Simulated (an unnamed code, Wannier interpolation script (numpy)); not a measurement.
# FeNi: Hall response at cheaper and tighter settings, part 3 of 3

Aim: repeat the whole chain for FeNi with tighter settings, and see what each step buys.

unnamed code; PBE, plane waves, spinors with spin–orbit coupling; Wannier interpolation.

So far. Step 8 (The state with spin–orbit coupling, the unnamed code): Against the run before, the free energy moves by -83 meV an atom.

## (10) Berry-phase sums

Level of this step: Wannier interpolation of PBE plane-wave DFT on spinors with spin-orbit coupling, norm-conserving fully relativistic potentials; rigid bands, intrinsic parts; majority spin along the axis (Wannier interpolation script (numpy)).

The script again builds its own model from the overlaps and sums it.

berry.in

```
seed = w
model = projections
fermi_energy = 18.59217
temperature = 300
threads = 2
electrons = 18
moments = 0.000 0.000 2.595  -0.000 0.000 0.692
meshes = 21 21 12  42 42 24  70 70 40
reduce_mesh = true
outer_window = 9.46 66.25
frozen_window = 9.46 22.59
subspace_iterations = 15
spread_steps = 150
start = atomic
broadening = 0.05
plane = -0.5 -0.5 -0.0  1 0 0  0 1 0
plane_points = 61
node_window = 0.2
node_mesh = 14
tight_binding_limit = true
bands_file = bands.tsv
path = 0 0 0  -0.5 0.5 0  -0.38150961 0.61849039 0  0.38150961 0.38150961 0  0 0 0  0 0 0.5
check_window = 1.5
```

Command:

```console
$ python berry.py berry.in
```

The program printed:

```text
Wannier interpolation of Berry-phase quantities

 bands 87, functions 36, k-points 196 (7 7 4), neighbours 8
 states in the outer window: 58 to 70; frozen: 20 to 24
 subspace: Omega_I = 20.2071 A^2 after 15 iterations; least singular value of the projections 7.63e-02; spread descent 18 steps; share on the trial orbitals 0.9913
 total spread 32.9132 A^2
   n      centre (A)                     spread (A^2)
   1    0.0000    0.0000    0.0000     1.3891
   2    0.0000    0.0000    0.0000     1.4261
   3    0.0000    0.0000    0.0000     1.5510
   4    0.0000    0.0000    0.0000     1.6205
   5    0.0000    0.0000    0.0000     1.5693
   6    0.0000    0.0000    0.0000     1.6212
[...]
sums are averaged over 8 operations of the point group (4 with time reversal)
 Fermi level of the model for 18 electrons at 300 K: 18.5844 eV (-8 meV from the typed one)

 bands on the path within 1.5 eV of the Fermi level: miss against the run's own, r.m.s. 5.7 meV, largest 51 meV (1440 levels)
 model ready after 21 s

 anomalous Hall conductivity at the Fermi level (S/cm)
   mesh            T = 0: yz          zx          xy    |  T: yz          zx          xy       seconds   points summed
   21   21   12          0.0         0.0     -1238.9  |         0.0         0.0      -693.9       6.9      5292
   42   42   24          0.0         0.0      -449.1  |         0.0         0.0      -539.4      12.6     10192
   70   70   40          0.0         0.0      -670.8  |         0.0         0.0      -596.4      44.6     36456
 mesh 21 21 12: spin Hall z:xy x:yz y:zx       7.8     545.6     227.0; orbital     392.3    1876.2    1095.1; Nernst   0.000   0.000  -1.155
 mesh 42 42 24: spin Hall z:xy x:yz y:zx      -2.1     458.3     223.7; orbital     526.6    1944.8    1005.0; Nernst   0.000   0.000   0.844
 mesh 70 70 40: spin Hall z:xy x:yz y:zx      -6.2     495.4     224.0; orbital     541.1    1943.2     999.6; Nernst   0.000   0.000   0.975
 without the off-diagonal position elements, mesh 42 42 24, at T:         0.0         0.0      -535.8
 largest part removed by the averaging on the shifted mesh 21 21 12 (noise of model and mesh): ahc 87, shc 437, ohc 144

 at the Fermi level, T = 300 K: states below 18.001, density of states 1.879 /eV a cell
 anomalous Nernst conductivity yz zx xy (A/(m K)):     0.000     0.000     0.975
 plasma energies xx yy zz (eV):    6.513    6.672    5.829
 spin moment of the model (muB):    0.000    0.000    3.334
 orbital moment about the atoms (muB):   0.0000   0.0000   0.1003
 spin Hall conductivity ((hbar/e) S/cm); rows current, columns field
   x         0.0        0.0        0.0
             0.0        0.0      495.4
             0.0      -41.0        0.0
   y         0.0        0.0    -1007.8
             0.0        0.0        0.0
           224.0        0.0        0.0
   z         0.0       -6.2        0.0
             8.2        0.0        0.0
             0.0        0.0        0.0
 orbital (atom-centred) Hall conductivity ((hbar/e) S/cm); rows current, columns field
   x         0.0        0.0        0.0
             0.0        0.0     1943.2
             0.0     -883.5        0.0
   y         0.0        0.0     -864.0
             0.0        0.0        0.0
           999.6        0.0        0.0
   z         0.0      541.1        0.0
         -1005.7        0.0        0.0
             0.0        0.0        0.0
[...]
curvature map on 61 x 61 points: largest |Omega| x y z (A^2)        0.0        0.0       56.1

 touching points of neighbouring bands within 0.2 eV: 40 found (17 s; the search isn't exhaustive)
    k (fractional)              lower band  E-EF (eV)  Chern number
  -0.4878   0.0108  -0.5000       19       0.025 line or unresolved
   0.0108  -0.4878  -0.5000       19       0.025 line or unresolved
  -0.2008  -0.3476   0.0000       18       0.119 line or unresolved
  -0.3476  -0.2008   0.0000       18       0.119 line or unresolved
  -0.3071  -0.2537   0.0000       18       0.140 line or unresolved
   0.1376   0.3681   0.0000       18      -0.158 line or unresolved
   0.3681   0.1376   0.0000       18      -0.158 line or unresolved
  -0.2656  -0.2932   0.0000       18       0.099 line or unresolved
  -0.0112  -0.0112   0.0615       20       0.121 line or unresolved
  -0.3987   0.0811  -0.5000       18      -0.187 line or unresolved
   0.0811  -0.3987  -0.5000       18      -0.187 line or unresolved
   0.0738  -0.4106   0.0000       18      -0.136 line or unresolved
  -0.4106   0.0738   0.0000       18      -0.136 line or unresolved
   0.4328  -0.3344   0.0000       16      -0.008 line or unresolved
  -0.3344   0.4328   0.0000       16      -0.008 line or unresolved
   0.2229  -0.4826   0.5000       17       0.124 line or unresolved
  -0.4826   0.2229   0.5000       17       0.124 line or unresolved
  -0.0263  -0.1539  -0.3127       20       0.158 line or unresolved
  -0.1539  -0.0263  -0.3127       20       0.158 line or unresolved
   0.3225  -0.4238   0.0000       16      -0.108 line or unresolved
  -0.4238   0.3225   0.0000       16      -0.108 line or unresolved
   0.0268   0.1548   0.3135       20       0.164 line or unresolved
   0.1548   0.0268   0.3135       20       0.164 line or unresolved
   0.4558  -0.2169   0.5000       17       0.032 line or unresolved
  -0.2169   0.4558   0.5000       17       0.032 line or unresolved
   0.0158  -0.4728  -0.5000       17      -0.118 line or unresolved
  -0.4728   0.0158  -0.5000       17      -0.118 line or unresolved
  -0.2230   0.2230   0.3739       20       0.187       +1
   0.2230  -0.2230   0.3739       20       0.187       +1
   0.5000  -0.5000   0.2431       15      -0.168 line or unresolved
  -0.0483  -0.2843  -0.5000       19      -0.197 line or unresolved
  -0.2843  -0.0483  -0.5000       19      -0.197 line or unresolved
  -0.1152  -0.0122   0.0000       19      -0.167 line or unresolved
  -0.0122  -0.1152   0.0000       19      -0.167 line or unresolved
   0.3762  -0.1211   0.0000       18      -0.092 line or unresolved
  -0.1211   0.3762   0.0000       18      -0.092 line or unresolved
  -0.2294   0.0984   0.0000       19       0.186 line or unresolved
   0.0984  -0.2294   0.0000       19       0.186 line or unresolved
  -0.1439  -0.1767   0.5000       19      -0.161 line or unresolved
  -0.1767  -0.1439   0.5000       19      -0.161 line or unresolved

 done after 117 s
```

It took 2 min on 2 threads of Arm Neoverse V2, shared host; peak memory 0.93 GiB.

The model follows the run's bands within 1.5 eV of the Fermi energy to 5.7 meV r.m.s. and 51 meV at worst, inside the 50 and 400 meV that were set as limits.

On the meshes from coarse to fine the Hall conductivity along the spin axis at 300 K reads -694, -539 and -596 S/cm. The last step changes it by about 10 %.

On the meshes from coarse to fine the spin Hall component z:xy at 300 K reads 8, -2 and -6 (hbar/e) S/cm. The value is small, and the last step changes it by about 4.

## (11) Side by side

```tsv
run	Hall conductivity along the spin axis (S/cm)	spin Hall conductivity ((hbar/e) S/cm)	miss along the path near the Fermi energy, r.m.s. (eV)	core-minutes
930 eV, SCF 7×7×4, Wannier 5×5×3	-607	-8	0.0244	11
1070 eV, SCF 9×9×5, Wannier 6×6×4	-622	-7	0.00550	16
1330 eV, SCF 11×11×7, Wannier 7×7×4	-596	-6	0.00573	28
```

The runs together. Anomalous Hall conductivity against shift of the Fermi energy, zero at the neutral filling:

```tsv
shift of the Fermi energy (eV)	930 eV, SCF 7×7×4, Wannier 5×5×3 (S/cm)	1070 eV, SCF 9×9×5, Wannier 6×6×4 (S/cm)	1330 eV, SCF 11×11×7, Wannier 7×7×4 (S/cm)
-1.50	-780	-841	-918
-1.40	-587	-601	-592
-1.30	-1372	-1330	-1390
-1.20	-1033	-1304	-1008
-1.10	-339	-378	-288
-1.00	-543	-638	-620
-0.90	-838	-782	-738
-0.80	-1239	-981	-1045
-0.65	-1138	-1105	-1100
-0.55	-683	-542	-891
-0.45	-671	-655	-744
-0.35	-694	-639	-706
-0.25	-490	-473	-514
-0.15	-500	-416	-397
-0.05	-552	-582	-486
0.00	-607	-622	-596
0.05	-582	-646	-627
0.15	-597	-604	-634
0.25	-435	-460	-509
0.35	-242	-293	-300
0.45	-189	-194	-212
0.55	-137	0.7	-111
0.65	54.2	43.1	82.9
0.80	139	64.2	71.6
0.90	-66.8	-122	-99.6
1.00	126	70	80.9
1.10	20.8	-33.1	-43.9
1.20	-142	-163	-158
1.30	-304	-287	-276
1.40	-115	-179	-25
1.50	95.1	-14.4	19.8
```

## (12) What came out

```json
{
 "Hall conductivity along the spin axis, 930 eV, SCF 7×7×4, Wannier 5×5×3": "-607 S/cm, in doubt",
 "Hall conductivity along the spin axis, 1070 eV, SCF 9×9×5, Wannier 6×6×4": "-622 S/cm",
 "Hall conductivity along the spin axis, 1330 eV, SCF 11×11×7, Wannier 7×7×4": "-596 S/cm"
}
```

From the first to the last of the runs compared the Hall conductivity along the spin axis goes from -607 to -596 S/cm, at 2.7 times the cost; the last two runs differ by about 26, less than the last mesh step of their own sums (57), so at the Fermi energy no effect of these settings is shown. In doubt for 930 eV, SCF 7×7×4, Wannier 5×5×3: the Hall value (not converged in the mesh) and the spin Hall value (not converged in the mesh; on the coarsest mesh the averaging over the point group removed a part that isn't small against it). In doubt for 1070 eV, SCF 9×9×5, Wannier 6×6×4: the spin Hall value (the coarsest mesh lies far off, so two meshes alone agree; on the coarsest mesh the averaging over the point group removed a part that isn't small against it). In doubt for 1330 eV, SCF 11×11×7, Wannier 7×7×4: the spin Hall value (its sign changes between the meshes; on the coarsest mesh the averaging over the point group removed a part that isn't small against it). The key l_leaves_out is set in some of the runs alone, so the orbital Hall values in their logs rest on different operators. The spin Hall value goes -8? → -7? → -6? (? marks a value in doubt). Even the last cutoff lies under the one recommended for the potentials. The net moment goes 3.26 → 3.26 → 3.29 μB, and the miss along the path 24 → 5.5 → 5.7 meV. Only the intrinsic part is computed; wherever there are carriers, scattering adds side-jump and skew parts of either sign. The typed magnetic state was kept; it was not shown to be the lowest, and a real sample may order otherwise. The cell comes from a database of computed structures and need not be a phase that has been made.

[Logs and program files are shortened in this print: banners, set-up blocks, solver, clock and traceback lines can be left out without a mark of their own.]

[Logs are printed without paths, hosts, clocks, repeated set-up lines and the standing remarks that a program may print on its own settings, such as how far it seeks lower states.]

[Hosts, paths, dates, database ids (printed as entryN), source tags and the programs' standing remarks are cut or masked in the printed files.]

[Where a cell is said to come from a database of computed structures, the database is the Materials Project.]

[Lattice constants of own cells that a recipe calls measured were typed without a cited source.]
